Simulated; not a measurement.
## AlCr2: parallel and opposed starts

Wanted: the moments of AlCr2 and the energy of each order that was tried.

Calculated with an electronic-structure code; PBEsol; plane-wave spin-polarised DFT, collinear, PAW, self-consistent single point; PAW set soft_1.

### Step 1. Starting point

It takes space group I4/mmm (No. 139, tetragonal). Conventional cell: a = 2.931 Å, b = 2.931 Å, c = 8.626 Å, α = 90.00°, β = 90.00°, γ = 90.00°. Nearest to Al lie 10 Cr at 2.61 to 2.72 Å. Nearest to Cr lie 4 Cr at 2.36 Å and 5 Al at 2.61 to 2.72 Å. Farther neighbours are not listed.

### Step 2. Start 1: ferro ++

The density is converged from the given moments; the state reached depends on that start.

All moments start parallel, the simplest order.

Contents of input.yaml:

```yaml
crystal:
  lattice:
    - [-1.465389668, 1.465389668, 4.3128422586]
    - [1.465389668, -1.465389668, 4.3128422586]
    - [1.465389668, 1.465389668, -4.3128422586]
  atoms:
    - { symbol: Al, position: [0.0, 0.0, 0.0] }
    - { symbol: Cr, position: [0.31549273, 0.31549273, 0.0], spin: 2.5 }
    - { symbol: Cr, position: [0.68450727, 0.68450727, 0.0], spin: 2.5 }
magnetization:
  spin_polarized: true
kpoints:
  mp_grid: { grid: [18, 18, 18] }
hamiltonian:
  xc: pbesol
  pseudopotentials: { kind: paw, paw: { folder: soft_1 }, xc_functional: pbe }
scf:
  occupations: { method: fermi_dirac, width: 0.1 }
  lower_state_search: "off"
checkpoint:
  write: ground.run
  compress: false
  write_wavefunctions: false
  write_every: 100000
output:
  write_density: true
  write_potential: true
  elf: true
  volumetric_format: npy
```

Command:

```sh
$ dft run input.yaml --threads 4 --pin off --max-ram 8192MiB --backend cpu --events-out ev --progress --plain --runs-dir out
```

Numbers of over 12 decimals in the logs are rounded to 6 here.

What it wrote:

```text
Engine: dft, x86_64-unknown-linux-gnu
Pseudopotentials: kind: paw
Pseudopotential: Al, paw, valence charge 3, recommended cutoff 420 eV (normal), soft_1/Al.paw
Pseudopotential: Cr, paw, valence charge 14, recommended cutoff 420 eV (normal), soft_1/Cr.paw
Functional definition: PBEsol
  exchange = pbesol_x
  correlation = pbesol_c
Crystal: 3 atoms, lattice volume = 37.045 Å³
Basis set: ecut = 420 eV, 699 PW (Γ)
Bands: 22, of which v1, the nominal top of the filled ones, is band 16 counted from 1 (15 counted from 0)
Symmetry: 16 space group operations
Space group: I4/mmm (ITA 139), of the structure as read, at distance tolerance 3.3e-5 Å
Magnetic group: BNS 139.531 (UNI 1191), of the structure as read, at distance tolerance 3.3e-5 Å
k-points: 480 of 5832
Non-local potential: Al, projectors of the file, l = 0: 2, l = 1: 2, l = 2: 1
Non-local potential: Cr, projectors of the file, l = 0: 3, l = 1: 2, l = 2: 3, l = 3: 1
PAW form: soft (Blöchl's): semilocal exchange-correlation on the pseudo side does not see the compensation charge
PAW frozen core: Al, regenerated for the run's functional, and the local potential with it (the file was generated under x = pbe(κ = 0.804, μ = 0.219515), c = pbe(β = 0.066725))
PAW frozen core: Cr, regenerated for the run's functional, and the local potential with it (the file was generated under x = pbe(κ = 0.804, μ = 0.219515), c = pbe(β = 0.066725))
PAW one-centre angular grid: Al, 110 points (default); XC on 64 Gauss nodes
PAW one-centre angular grid: Cr, 590 points (default); XC on 64 Gauss nodes
Initial density: superposition of atomic densities (chi_scale 0.1, normalization cell)
Starting moments: Σ|m| = 5 μB on 2 of 3 sites
Initial wavefunctions: pseudopotential atomic-orbital guess
Functional: x = pbesol(κ = 0.804, μ = 0.123457), c = pbesol(β = 0.046)
SCF iter   1: F=—  HF=-7225.411358 eV  |F-HF|=—  |Δ(HF+E_count)|=         —  Δρ=2.41e-1 (↑2.41e-1 ↓6.32e-2)  dr2=1.57e1  dr2_m=6.63e0  M=1.596 μB ∫|m|=1.735 μB  β_m=0.30  ethr=3.10e-3  ⟨swp⟩=4.0  Hψ=78247  notcnv=0
preconditioner: auto → Kerker (q_TF=auto, 2.648 Å⁻¹)  [metal: Δε(μ)=0.000 eV  Ē_g=6.237 eV  σ=0.100 eV  W_gap=0.00  n_scr=10 (ndim 8)  ℏωp=23.6 eV  f_vac=0.000  D(μ)=1.98/eV (n_scr^D=24)]
spin=Collinear: Kerker preconditioning applied to the charge; magnetization (m = ρ↑ − ρ↓) channel mixes plain (no charge-response kernel on spin).
SCF iter   2: F=—  HF=-7223.095376 eV  |F-HF|=—  |Δ(HF+E_count)|=    2.32e0  Δρ=1.34e-1 (↑1.34e-1 ↓7.03e-2)  dr2=2.61e0  dr2_m=3.24e0  M=1.506 μB ∫|m|=1.658 μB  β_m=0.30  ethr=3.10e-3  ⟨swp⟩=2.4  Hψ=49460  notcnv=0  defer=351
SCF iter   3: F=—  HF=-7222.847495 eV  |F-HF|=—  |Δ(HF+E_count)|=   2.48e-1  Δρ=7.57e-2 (↑7.22e-2 ↓7.57e-2)  dr2=3.35e-1  dr2_m=1.77e0  M=1.369 μB ∫|m|=1.527 μB  β_m=0.30  ethr=3.10e-3  ⟨swp⟩=2.9  Hψ=42434  notcnv=0  defer=110
SCF iter   4: F=—  HF=-7222.945680 eV  |F-HF|=—  |Δ(HF+E_count)|=   9.82e-2  Δρ=6.47e-2 (↑6.47e-2 ↓5.53e-2)  dr2=3.28e-2  dr2_m=1.22e0  M=1.144 μB ∫|m|=1.290 μB  β_m=0.30  ethr=1.08e-3  ⟨swp⟩=2.4  Hψ=40918  notcnv=0  defer=12
SCF iter   5: F=—  HF=-7223.062706 eV  |F-HF|=—  |Δ(HF+E_count)|=   1.17e-1  Δρ=4.93e-2 (↑4.69e-2 ↓4.93e-2)  dr2=1.67e-2  dr2_m=7.83e-1  M=0.994 μB ∫|m|=1.129 μB  β_m=0.30  ethr=1.06e-4  ⟨swp⟩=2.0  Hψ=39083  notcnv=0  defer=12
SCF iter   6: F=—  HF=-7223.135403 eV  |F-HF|=—  |Δ(HF+E_count)|=   7.27e-2  Δρ=4.07e-2 (↑4.07e-2 ↓3.81e-2)  dr2=2.57e-3  dr2_m=5.27e-1  M=0.860 μB ∫|m|=0.981 μB  β_m=0.30  ethr=5.40e-5  ⟨swp⟩=2.0  Hψ=39845  notcnv=0
SCF iter   7: F=—  HF=-7223.193852 eV  |F-HF|=—  |Δ(HF+E_count)|=   5.84e-2  Δρ=3.29e-2 (↑3.29e-2 ↓3.17e-2)  dr2=7.00e-4  dr2_m=3.54e-1  M=0.753 μB ∫|m|=0.859 μB  β_m=0.30  ethr=8.28e-6  ⟨swp⟩=1.9  Hψ=30851  notcnv=0
SCF iter   8: F=—  HF=-7223.233517 eV  |F-HF|=—  |Δ(HF+E_count)|=   3.97e-2  Δρ=2.68e-2 (↑2.63e-2 ↓2.68e-2)  dr2=9.12e-5  dr2_m=2.40e-1  M=0.662 μB ∫|m|=0.755 μB  β_m=0.30  ethr=2.26e-6  ⟨swp⟩=2.0  Hψ=35902  notcnv=0
Mixer restart at iter 8: flushing history
spin-set hold released at iteration 8 (site moments contracting): the magnetisation degrees of freedom join the quasi-Newton model from the next iteration; the mixer history was flushed
SCF iter   9: F=—  HF=-7223.260572 eV  |F-HF|=—  |Δ(HF+E_count)|=   2.71e-2  Δρ=2.21e-2 (↑2.20e-2 ↓2.21e-2)  dr2=3.50e-5  dr2_m=1.65e-1  M=0.584 μB ∫|m|=0.666 μB  β_m=0.45  ethr=2.94e-7  ⟨swp⟩=2.7  Hψ=39182  notcnv=0
SCF iter  10: F=—  HF=-7223.317908 eV  |F-HF|=—  |Δ(HF+E_count)|=   5.73e-2  Δρ=8.69e-3 (↑7.77e-3 ↓8.69e-3)  dr2=3.50e-4  dr2_m=2.30e-2  M=0.296 μB ∫|m|=0.335 μB  β_m=0.78  ethr=1.13e-7  ⟨swp⟩=3.4  Hψ=49459  notcnv=0
SCF iter  11: F=—  HF=-7223.330946 eV  |F-HF|=—  |Δ(HF+E_count)|=   1.30e-2  Δρ=2.34e-3 (↑2.34e-3 ↓1.28e-3)  dr2=7.39e-4  dr2_m=1.01e-3  M=0.090 μB ∫|m|=0.102 μB  β_m=0.89  ethr=1.13e-7  ⟨swp⟩=3.1  Hψ=49741  notcnv=0
SCF iter  12: F=—  HF=-7223.332057 eV  |F-HF|=—  |Δ(HF+E_count)|=   1.11e-3  Δρ=1.48e-3 (↑6.89e-4 ↓1.48e-3)  dr2=6.74e-4  dr2_m=2.68e-4  M=0.047 μB ∫|m|=0.053 μB  β_m=0.88  ethr=1.13e-7  ⟨swp⟩=2.6  Hψ=41624  notcnv=0
SCF iter  13: F=—  HF=-7223.332302 eV  |F-HF|=—  |Δ(HF+E_count)|=   2.45e-4  Δρ=3.46e-4 (↑2.19e-4 ↓3.46e-4)  dr2=7.24e-6  dr2_m=2.67e-5  M=-0.009 μB ∫|m|=0.011 μB  β_m=0.94  ethr=1.13e-7  ⟨swp⟩=2.5  Hψ=39818  notcnv=0
SCF iter  14: F=—  HF=-7223.332319 eV  |F-HF|=—  |Δ(HF+E_count)|=   1.64e-5  Δρ=3.87e-5 (↑3.87e-5 ↓2.43e-5)  dr2=1.29e-7  dr2_m=3.18e-7  M=-0.001 μB ∫|m|=0.001 μB  β_m=0.97  ethr=2.33e-8  ⟨swp⟩=2.0  Hψ=32111  notcnv=0
iter 15 did not close the SCF: its close was put off for a magnetic moment that had not settled (scf_convergence_deferred on its scf_iter line)
SCF iter  15: F=-7223.332319 eV  HF=-7223.332319 eV  |F-HF|=4.21e-9  |Δ(HF+E_count)|=   2.95e-7  Δρ=4.93e-6 (↑4.93e-6 ↓2.08e-6)  dr2=6.09e-9  dr2_m=3.45e-9  M=-0.000 μB ∫|m|=0.000 μB  β_m=0.99  ethr=3.23e-10  ⟨swp⟩=3.9  Hψ=65613  notcnv=0
iter 16 did not close the SCF: its close was put off for a magnetic moment that had not settled (scf_convergence_deferred on its scf_iter line)
SCF iter  16: F=-7223.332319 eV  HF=-7223.332319 eV  |F-HF|=4.59e-10  |Δ(HF+E_count)|=   3.22e-9  Δρ=1.01e-6 (↑4.94e-7 ↓1.01e-6)  dr2=5.62e-10  dr2_m=4.52e-11  M=-0.000 μB ∫|m|=0.000 μB  β_m=0.99  ethr=1.96e-11  ⟨swp⟩=1.0  Hψ=62545  notcnv=0
SCF iter  17: F=-7223.332319 eV  HF=-7223.332319 eV  |F-HF|=4.37e-11  |Δ(HF+E_count)|=  6.28e-11  Δρ=2.19e-7 (↑1.82e-7 ↓2.19e-7)  dr2=4.05e-11  dr2_m=7.04e-13  M=0.000 μB ∫|m|=0.000 μB  ethr=1.81e-12  ⟨swp⟩=1.0  Hψ=52659  notcnv=0
WARN: the starting moments were not kept: the SCF closed with an absolute magnetisation of 9.9e-7 μB, where they sum to 5 μB in size (2 sites). That is at most 0.1 of that sum. Measured as dr2_m measures the in/out step, that magnetisation stands 1.3e-13 eV from none, at or under the dr2_threshold of 1.0e-7 eV: it is no larger than a step whose dr2_m would equal this threshold. The system may hold no moment; this SCF [...]
SCF 1 converged in 17 iterations: F = -7223.332319 eV  dr2 = 4.05e-11
  greatest PAW one-centre occupation: 1.001 electrons in one spin orbital (limit 2), on the Cr atom at site 2 (counted from 0), in its partial waves of l = 0
SCF converged after 17 iterations
Magnetization: 0.0000 μB (15.5000 up, 15.5000 down)
Absolute magnetization: 0.0000 μB (∫|ρ↑−ρ↓|, with the PAW one-centre terms)
Spin contamination: 0.0000 ħ² per cell (⟨S²⟩ above its minimum at these occupations)
Per-site moments (μB) at R_I (Å): [(2.4307675427691827e-7, 1.077850), (-1.1842762231629469e-7, 0.973646), (-1.1842762235241846e-7, 0.973646)]
Free energy (F): -7223.332319 eV
Harris-Foulkes:  -7223.332319 eV  (|F-HF|=4.37e-11)
Internal energy: -7223.250626 eV  (E = F + TS)
E sigma→0 (E₀):  -7223.291473 eV
Entropy (-TS):   -0.081692 eV (-27.231 meV/atom)
Fermi energy:    15.310961 eV
--- Per-component energies (eV) ---
  E_band       = -360.076619
  E_kinetic    = 634.838556
  E_local      = -3268.211520  (includes V_loc(G=0)·N_el)
  E_nonlocal   = 98.627014
  E_hartree    = 1523.046013
  E_xc         = -270.081939
  E_vxc        = -326.763309  (∫ρ·V_xc dr)
  E_paw        = -2839.678622  (= ΣΔE_a)
  E_vpaw       = -544.661428  (= ΣTr[D̂ρ^β])
  E_aug_tail   = 0.001595  (compensation charges beyond the density's cutoff)
  E_ewald      = -3102.130862
  E_core_change = 0.339139  (= ΣΔE_core)
  E_smearing   = -0.081692  (= −TS)
  E_closure    = 0.000000  (closes the sum)
  Σ components = -7223.332319   (vs F -7223.332319, Δ=0.00e0)
--- Band table (eV; the first three rows and the last of 960) ---
  k-point 0 ↑: bands = [... 12 lower, 14.6337, 15.2718, 15.2718, 15.4891, 15.4891, 15.5792, 17.5796, 17.7631, ... 2 higher]
  k-point 1 ↑: bands = [... 12 lower, 14.4455, 14.9675, 15.2489, 15.2625, 15.6940, 16.0535, 17.6044, 17.7658, ... 2 higher]
  k-point 2 ↑: bands = [... 12 lower, 14.1664, 14.3939, 15.1356, 15.2367, 16.0207, 16.4856, 17.4523, 18.0527, ... 2 higher]
  k-point 479 ↓: bands = [... 12 lower, 14.6707, 14.9524, 14.9524, 16.0290, 16.1608, 16.1608, 16.5047, 17.7039, ... 2 higher]
```

The job ended after 27 s (4 threads of AMD EPYC 7R43, shared host; peak memory 0.83 GiB; 82 s of CPU time).

Reading the cycles: dr2 is the Hartree energy of the density residual (eV), the measure of convergence; HF is the Harris–Foulkes estimate of the energy, which meets the free energy F at convergence.

The site moment vanishes on all atoms.

The run ends non-magnetic by the rule used here (no moment over 0.15 μB; the largest is 0.000).

Valence density in the ac plane of the conventional cell at fractional y = 0.000, with atoms of Al and Cr within 0.2 Å of it. It is the smooth field of the valence electrons, not physical close to the nuclei.

Values in e/Å³, 24 rows by 14 columns, each cell a mean:
```
 0  0  0  0  0  0  0  0  0  0  0  0  0  0
 0  0  0  0  0  0  0  0  0  0  0  0  0  0
 0  0  0  0  0  0  0  0  0  0  0  0  0  0
 0  0  0  0  0  0  0  0  0  0  0  0  0  0
 0  0  0  0  0  0  0  0  0  0  0  0  0  0
 3  2  1  1  0  0  0  0  0  0  0  1  1  2
14 11  6  2  1  0  0  0  0  0  1  3  7 12
20 15  8  3  1  0  0  0  0  0  1  4  9 17
10  7  4  1  0  0  0  0  0  0  1  2  5  8
 2  1  1  0  0  0  0  0  0  0  0  0  1  1
 0  0  0  0  0  0  0  0  0  0  0  0  0  0
 0  0  0  0  0  0  0  0  0  0  0  0  0  0
 0  0  0  0  0  0  0  0  0  0  0  0  0  0
 1  0  0  0  0  0  0  0  0  0  0  0  0  0
 4  3  2  1  0  0  0  0  0  0  0  1  2  3
16 12  6  2  1  0  0  0  0  0  1  3  7 13
20 15  8  3  1  0  0  0  0  0  1  4  9 16
 8  6  3  1  1  0  0  0  0  0  1  2  4  7
 1  1  1  0  0  0  0  0  0  0  0  0  1  1
 0  0  0  0  0  0  0  0  0  0  0  0  0  0
 0  0  0  0  0  0  0  0  0  0  0  0  0  0
 0  0  0  0  0  0  0  0  0  0  0  0  0  0
 0  0  0  0  0  0  0  0  0  0  0  0  0  0
 0  0  0  0  0  0  0  0  0  0  0  0  0  0
```
Columns run along a (2.9 Å), rows up along c (8.6 Å), edges of the conventional cell, whose origin can differ from the input's. Atoms in or near the plane, at fractional coordinates: Al at (0.00, 0.00), Cr at (0.00, 0.32), Cr at (0.00, 0.68).

ELF in the ac plane of the conventional cell at fractional y = 0.000, with atoms of Al and Cr within 0.2 Å of it. It is the smooth field of the valence electrons, not physical close to the nuclei.

Ten even steps from '_' (0.05) to '@' (0.88), each cell a mean:
```
..____::++**********==::____
::::--++++++++++++++++++--::
++********++======++******++
====++++++++======++++++++==
....::--==++==========--::..
----::::::--++++==--::::----
%%##**--..::==++--....--**%%
@@@@##--....--==::....==##@@
##**++::....--==::....--++**
::::::....::======::....::::
::::::--====++++++==----::::
====++++++********++++++++==
----====++++++**++++++====--
......::::--==++==--::::....
====--....::--==--....::--==
@@%%**--....--==::....==**%%
@@%%**--....--==--....==##@@
****==::::::==++==::::--==**
..::..::--==++++++==--::....
::::--==++++======++++==--::
++++****++++======++******++
====++****++++==++++****++==
__....==++**++++++**++--....
++____::==**********==..__..
```
Columns run along a (2.9 Å), rows up along c (8.6 Å), edges of the conventional cell, whose origin can differ from the input's. Atoms in or near the plane, at fractional coordinates: Al at (0.00, 0.00), Cr at (0.00, 0.32), Cr at (0.00, 0.68).

### Step 3. Start 2: antiferro +−

Now an order with opposed moments, at the same cutoff and smearing.

input.yaml, the sections that differ from step 2:

```yaml
crystal:
  lattice:
    - [-1.465389668, 1.465389668, 4.3128422586]
    - [1.465389668, -1.465389668, 4.3128422586]
    - [1.465389668, 1.465389668, -4.3128422586]
  atoms:
    - { symbol: Al, position: [0.0, 0.0, 0.0] }
    - { symbol: Cr, position: [0.31549273, 0.31549273, 0.0], spin: 2.5 }
    - { symbol: Cr, position: [0.68450727, 0.68450727, 0.0], spin: -2.5 }
# magnetization, kpoints, hamiltonian, scf, checkpoint: as in step 2
# output: removed
```

What it wrote:

```text
basis.fft_grid_basis auto: the FFT boxes are laid along the combinations [[1, 0, 1], [0, 1, 1], [0, 0, 1]] of the cell's own vectors, 2.931, 2.931 and 4.785 Å long. The dense box has 20×20×32 points. Along the cell's own vectors, as sized, it would have 32×32×32, 2.56 times as many. Of the 8 symmetry operations that the crystal satisfies within crystal.symmetry.tolerance (time reversal apart; of a slab, those that ke [...]
[...]
Crystal: 3 atoms, lattice volume = 37.045 Å³
Basis set: ecut = 420 eV, 699 PW (Γ), FFT grids on a1+a3, a2+a3, a3
Bands: 22, of which v1, the nominal top of the filled ones, is band 16 counted from 1 (15 counted from 0)
Symmetry: 8 space group operations
[...]
k-points: 480 of 5832 (time reversal used)
[...]
Starting moments: Σ|m| = 5 μB on 2 of 3 sites
Starting magnetic order: antiferromagnet; an inversion exchanges its spin sublattices: spin-degenerate at every k-point
[...]
SCF iter   1: F=—  HF=-7226.002646 eV  |F-HF|=—  |Δ(HF+E_count)|=         —  Δρ=1.50e-1 (↑1.50e-1 ↓1.50e-1)  dr2=1.45e1  dr2_m=4.00e0  M=-0.000 μB ∫|m|=2.583 μB  β_m=0.30  ethr=3.10e-3  ⟨swp⟩=3.9  Hψ=80614  notcnv=0
[...]
SCF iter  23: F=-7223.332329 eV  HF=-7223.332329 eV  |F-HF|=1.29e-9  |Δ(HF+E_count)|=  8.19e-10  Δρ=9.24e-7 (↑9.24e-7 ↓9.11e-7)  dr2=1.31e-9  dr2_m=2.18e-11  M=-0.000 μB ∫|m|=0.000 μB  ethr=1.30e-11  ⟨swp⟩=1.0  Hψ=48910  notcnv=0
[...]
SCF 1 converged in 23 iterations: F = -7223.332329 eV  dr2 = 1.31e-9
[...]
SCF converged after 23 iterations
Magnetization: -0.0000 μB (15.5000 up, 15.5000 down)
Absolute magnetization: 0.0000 μB (∫|ρ↑−ρ↓|, with the PAW one-centre terms)
[...]
Per-site moments (μB) at R_I (Å): [(2.6648500836775703e-7, 1.077850), (-1.9419684600433192e-5, 0.973646), (1.0967939942486774e-5, 0.973646)]
Free energy (F): -7223.332329 eV
[...]
Internal energy: -7223.250637 eV  (E = F + TS)
E sigma→0 (E₀):  -7223.291483 eV
Entropy (-TS):   -0.081692 eV (-27.231 meV/atom)
Fermi energy:    15.310971 eV
[...]
```

It took 35 s on 4 threads; peak memory 0.98 GiB; 2.2 min of CPU time.

The site moment vanishes on all atoms.

The run ends non-magnetic by the rule used here (no moment over 0.15 μB; the largest is 0.000).

### Step 4. What came out

| Item | Value |
| --- | --- |
| lowest state found | non-magnetic |
| starts that kept a moment | 0 of 2 |

None of the 2 starts keeps a moment, so these runs find no magnetism at this level; orders in larger cells may still exist. The runs' energies spread over 0.0034 meV an atom.

To bear in mind: Only free energies at a smearing of 0.1 eV are compared; with states at the Fermi level the differences shift at zero width. Only 1 distinct collinear end states were compared; further patterns, canted and longer-period orders are not in the ranking. The cell is a computed entry of a database, at its computed volume; whether it is the phase that this substance takes at low temperature was not checked, so the results belong to this structure alone. The program's own search for lower states was off in the run that this rests on.

[Logs and program files are shortened in this print: banners, set-up blocks, solver, clock and traceback lines can be left out without a mark of their own.]

[Logs are printed without paths, hosts, clocks, repeated set-up lines and the standing remarks that a program may print on its own settings, such as how far it seeks lower states.]

[Hosts, paths, dates, database ids (printed as entryN), source tags and the programs' standing remarks are cut or masked in the printed files.]

[Where a cell is said to come from a database of computed structures, the database is the Materials Project.]
